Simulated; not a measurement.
**Magnetic state of LaCo2P2 from several starts**

Wanted: the moments of LaCo2P2 and the energy of each order that was tried.

Main program and level: unnamed code; PBEsol; plane-wave spin-polarised DFT, collinear, default PAW files, self-consistent single point.

**Measured values to reproduce.**

For LaCo2P2, tetragonal ThCr2Si2-type (polycrystalline, earlier study), “Co-existence of short- and long-range magnetic order in LaCo2P2” (2021, arxiv:2107.02560) quotes earlier work: moment (ordered moment per Co, perpendicular to [001]) 0.44 ± 0.03 μB [Literature value from an earlier neutron study; in-plane direction not resolved by powder …].

This is a report of a sequence of runs, with most program output left out.

In doubt: warnings of the run leave room for a lower electronic state (step 3), so energies may not be the lowest and differences between runs may mislead.

**1. Set-up**

Symmetry: I4/mmm, No. 139, tetragonal system. Conventional cell: a = 3.800 Å, b = 3.800 Å, c = 11.014 Å, α = 90.00°, β = 90.00°, γ = 90.00°. Nearest to La lie 8 P at 3.15 Å and 8 Co at 3.35 Å. Nearest to Co lie 4 P at 2.20 Å and 4 Co at 2.69 Å and 4 La at 3.35 Å. Nearest to P lie 4 Co at 2.20 Å and 4 La at 3.15 Å. Farther neighbours are not listed.

As a file:

```cif
data_structure
_symmetry_space_group_name_H-M 'I4/mmm'
_symmetry_Int_Tables_number 139
_cell_length_a 3.8004
_cell_length_b 3.8004
_cell_length_c 11.0141
_cell_angle_alpha 90.000
_cell_angle_beta 90.000
_cell_angle_gamma 90.000
_cell_volume 159.08
loop_
_atom_site_label
_atom_site_type_symbol
_atom_site_symmetry_multiplicity
_atom_site_Wyckoff_symbol
_atom_site_fract_x
_atom_site_fract_y
_atom_site_fract_z
_atom_site_occupancy
La1 La 2 a 0.00000 0.00000 0.00000 1
Co1 Co 4 d 0.00000 0.50000 0.25000 1
P1 P 4 e 0.00000 0.00000 0.35035 1
```

**2. Run 1 (ferro ++)**

The first start has every moment pointing the same way.

File input.yaml:

```yaml
crystal:
  lattice:
    - [-1.9001893235, 1.9001893235, 5.5070500327]
    - [1.9001893235, -1.9001893235, 5.5070500327]
    - [1.9001893235, 1.9001893235, -5.5070500327]
  atoms:
    - { symbol: La, position: [0.0, 0.0, 0.0] }
    - { symbol: Co, position: [0.75, 0.25, 0.5], spin: 2.0 }
    - { symbol: Co, position: [0.25, 0.75, 0.5], spin: 2.0 }
    - { symbol: P, position: [0.35034909, 0.35034909, 0.0] }
    - { symbol: P, position: [0.64965091, 0.64965091, 0.0] }
magnetization:
  spin_polarized: true
kpoints:
  mp_grid: { grid: [14, 14, 14] }
hamiltonian:
  xc: pbesol
scf:
  occupations: { method: fermi_dirac, width: 0.1 }
  lower_state_search: "off"
checkpoint:
  write: ground.run
  compress: false
  write_wavefunctions: false
  write_every: 100000
```

Run with:

```sh
$ dft run input.yaml --threads 4 --pin off --max-ram 8192MiB --backend cpu --events-out ev --progress --plain --runs-dir out
```

Wall time 43 s (4 threads of Arm Neoverse V1, shared host); peak memory 1.1 GiB.

Site moment by atom:

```
atom  site moment (μB)
 La1             0.012
 Co2             0.462
 Co3             0.462
  P4             0.007
  P5             0.007
```

The run ends ferromagnetic, with moments up to 0.462 μB.

**3. Run 2 (antiferro +−)**

Now an order with opposed moments, at the same cutoff and smearing.

Changes to input.yaml since step 2:

```diff
@@ -8,3 +8,3 @@
     - { symbol: Co, position: [0.75, 0.25, 0.5], spin: 2.0 }
-    - { symbol: Co, position: [0.25, 0.75, 0.5], spin: 2.0 }
+    - { symbol: Co, position: [0.25, 0.75, 0.5], spin: -2.0 }
     - { symbol: P, position: [0.35034909, 0.35034909, 0.0] }
```

Wall time 1.9 min (4 threads); peak memory 1.2 GiB.

The site moment vanishes on all atoms.

The run ends non-magnetic by the rule used here (no moment over 0.15 μB; the largest is 0.000), 4.43 meV an atom above the first run in free energy.

**4. Run 3 (antiferro q=(0,0,1/2) +−−+)**

Wavevectors q are in fractions of the reciprocal vectors of the first cell as typed.

This order needs a doubled cell of 10 atoms.

input.yaml, the sections that differ from step 3:

```yaml
crystal:
  lattice:
    - [-1.9001893235, 1.9001893235, 5.5070500327]
    - [1.9001893235, -1.9001893235, 5.5070500327]
    - [3.800378647, 3.800378647, -11.0141000654]
  atoms:
    - { symbol: La, position: [0.0, 0.0, 0.0] }
    - { symbol: La, position: [0.0, 0.0, 0.5] }
    - { symbol: Co, position: [0.75, 0.25, 0.25], spin: 2.0 }
    - { symbol: Co, position: [0.75, 0.25, 0.75], spin: -2.0 }
    - { symbol: Co, position: [0.25, 0.75, 0.25], spin: -2.0 }
    - { symbol: Co, position: [0.25, 0.75, 0.75], spin: 2.0 }
    - { symbol: P, position: [0.35034909, 0.35034909, 0.0] }
    - { symbol: P, position: [0.35034909, 0.35034909, 0.5] }
    - { symbol: P, position: [0.64965091, 0.64965091, 0.0] }
    - { symbol: P, position: [0.64965091, 0.64965091, 0.5] }
kpoints:
  mp_grid: { grid: [14, 14, 7] }
# magnetization, hamiltonian, scf, checkpoint: as in step 3
```

Elapsed: 1.9 min, on 4 threads; peak memory 2.7 GiB; 7.5 min of CPU time.

Site moment by atom:

```
atom  site moment (μB)
 La1             0.000
 La2             0.000
 Co3             0.227
 Co4            -0.227
 Co5            -0.227
 Co6             0.227
  P7             0.000
  P8             0.000
  P9             0.000
 P10             0.000
```

The run ends antiferromagnetic, with moments up to 0.227 μB, 4.10 meV an atom above the first run in free energy.

**5. Order 4, typed as antiferro q=(0,0,1/2) +−+−**

A self-consistent run from these starting moments shows which magnetic state they lead to.

The cell is doubled to 10 atoms to hold this order.

Changes to input.yaml since step 4:

```diff
@@ -10,4 +10,4 @@
     - { symbol: Co, position: [0.75, 0.25, 0.75], spin: -2.0 }
-    - { symbol: Co, position: [0.25, 0.75, 0.25], spin: -2.0 }
-    - { symbol: Co, position: [0.25, 0.75, 0.75], spin: 2.0 }
+    - { symbol: Co, position: [0.25, 0.75, 0.25], spin: 2.0 }
+    - { symbol: Co, position: [0.25, 0.75, 0.75], spin: -2.0 }
     - { symbol: P, position: [0.35034909, 0.35034909, 0.0] }
```

The job ended after 2 min (4 threads; peak memory 2.7 GiB; 7.9 min of CPU time).

The run ends antiferromagnetic, with moments up to 0.218 μB, 4.15 meV an atom above the first run in free energy.

**6. Start 5: antiferro q=(1/2,1/2,1/2) +−−+**

This order needs a doubled cell of 10 atoms.

This run holds the same structure in another cell (a 6.128 → 12.255 Å, b 6.128 → 11.014 Å, c 12.255 → 3.800 Å, α 143.9 → 90.0°, β 143.9 → 71.9°, γ 52.0 → 26.0°).

input.yaml, the sections that differ from step 5:

```yaml
crystal:
  lattice:
    - [-3.800378647, 3.800378647, 11.0141000654]
    - [0.0, 0.0, 11.0141000654]
    - [0.0, 3.800378647, 0.0]
  atoms:
    - { symbol: La, position: [0.0, 0.0, 0.0] }
    - { symbol: La, position: [0.5, 0.0, 0.0] }
    - { symbol: Co, position: [0.0, 0.25, 0.5], spin: 2.0 }
    - { symbol: Co, position: [0.5, 0.25, 0.5], spin: -2.0 }
    - { symbol: Co, position: [0.5, 0.75, 0.5], spin: -2.0 }
    - { symbol: Co, position: [0.0, 0.75, 0.5], spin: 2.0 }
    - { symbol: P, position: [0.0, 0.35034909, 0.0] }
    - { symbol: P, position: [0.5, 0.35034909, 0.0] }
    - { symbol: P, position: [0.0, 0.64965091, 0.0] }
    - { symbol: P, position: [0.5, 0.64965091, 0.0] }
kpoints:
  mp_grid: { grid: [7, 14, 14] }
# magnetization, hamiltonian, scf, checkpoint: as in step 5
```

Run time: 66 s. Hardware: 4 threads; peak memory 2 GiB.

The run ends non-magnetic by the rule used here (no moment over 0.15 μB; the largest is 0.000), 4.43 meV an atom above the first run in free energy.

**7. Run 6 (antiferro q=(1/2,1/2,1/2) +−+−)**

This order needs a doubled cell of 10 atoms.

Changes to input.yaml since step 6:

```diff
@@ -10,4 +10,4 @@
     - { symbol: Co, position: [0.5, 0.25, 0.5], spin: -2.0 }
-    - { symbol: Co, position: [0.5, 0.75, 0.5], spin: -2.0 }
-    - { symbol: Co, position: [0.0, 0.75, 0.5], spin: 2.0 }
+    - { symbol: Co, position: [0.5, 0.75, 0.5], spin: 2.0 }
+    - { symbol: Co, position: [0.0, 0.75, 0.5], spin: -2.0 }
     - { symbol: P, position: [0.0, 0.35034909, 0.0] }
```

The job ended after 64 s (4 threads; peak memory 2 GiB).

The run ends antiferromagnetic, with moments up to 0.453 μB, 0.260 meV an atom above the first run in free energy.

**8. Energies of the orders**

Lowest of the starts tried; no proof of the ground state; «order kept» is no where a typed moment turned over or fell under 0.15 μB. Ranking, by row:

```
                   typed order        final state  order kept  energy over the lowest (meV an atom)  energy (meV a magnetic atom)  largest moment (μB)  net moment (μB a cell)  atoms
                      ferro ++      ferromagnetic         yes                                     0                             0                0.462                   0.967      5
antiferro q=(1/2,1/2,1/2) +-+-  antiferromagnetic         yes                                  0.26                          0.65                0.453                       0     10
    antiferro q=(0,0,1/2) +--+  antiferromagnetic         yes                                   4.1                         10.25                0.227                       0     10
    antiferro q=(0,0,1/2) +-+-  antiferromagnetic         yes                                 4.147                         10.37                0.218                       0     10
antiferro q=(1/2,1/2,1/2) +--+       non-magnetic          no                                 4.433                         11.08                    0                       0     10
                  antiferro +-       non-magnetic          no                                 4.434                         11.08                    0                       0      5
```

**9. Outcome**

| Quantity | Value |
| --- | --- |
| lowest state found | ferromagnetic (typed ferro ++) |
| largest site moment in that state | 0.462 μB |
| net moment a cell in that state | 0.97 μB |
| next state | antiferromagnetic, 0.650 meV a magnetic atom higher |

In words: Of the runs that finished, the ferromagnetic state from the start «ferro ++» lies lowest, with moments up to 0.462 μB, 0.65 meV a magnetic atom below the next, an antiferromagnetic state. The two lowest states lie so close that the mesh, the functional or spin–orbit coupling could swap them. 2 of 6 starts lost or turned typed moments, so their energies belong to the state reached, not the one typed. These are free energies at a smearing of 0.1 eV; extrapolated to zero width the step to the next state is 0.850 meV a magnetic atom.

Caveats: Only free energies at a smearing of 0.1 eV are compared; with states at the Fermi level the differences shift at zero width. Only 5 distinct collinear end states were compared; further patterns, canted and longer-period orders are not in the ranking. Computed site moments are spin alone, inside a sphere; measured ones hold the orbital part as well. The cell is a computed entry of a database, at its computed volume; whether it is the phase that this substance takes at low temperature was not checked, so the results belong to this structure alone. The program's own search for lower states was off in the run that this rests on.

Comparison with the measured values:

| quantity | measured | PBEsol |
| --- | --- | --- |
| moment (Co) (μB) | 0.44 | 0.46 (+4.9 %) |

Measured values from arxiv:2107.02560 (2021).

Verdict: The moment is off by +4.9 %. No cell relaxation is part of this session.

[Logs and program files are shortened in this print: banners, set-up blocks, solver, clock and traceback lines can be left out without a mark of their own.]

[Logs are printed without paths, hosts, clocks, repeated set-up lines and the standing remarks that a program may print on its own settings, such as how far it seeks lower states.]

[Hosts, paths, dates, database ids (printed as entryN), source tags and the programs' standing remarks are cut or masked in the printed files.]

[Where a cell is said to come from a database of computed structures, the database is the Materials Project.]
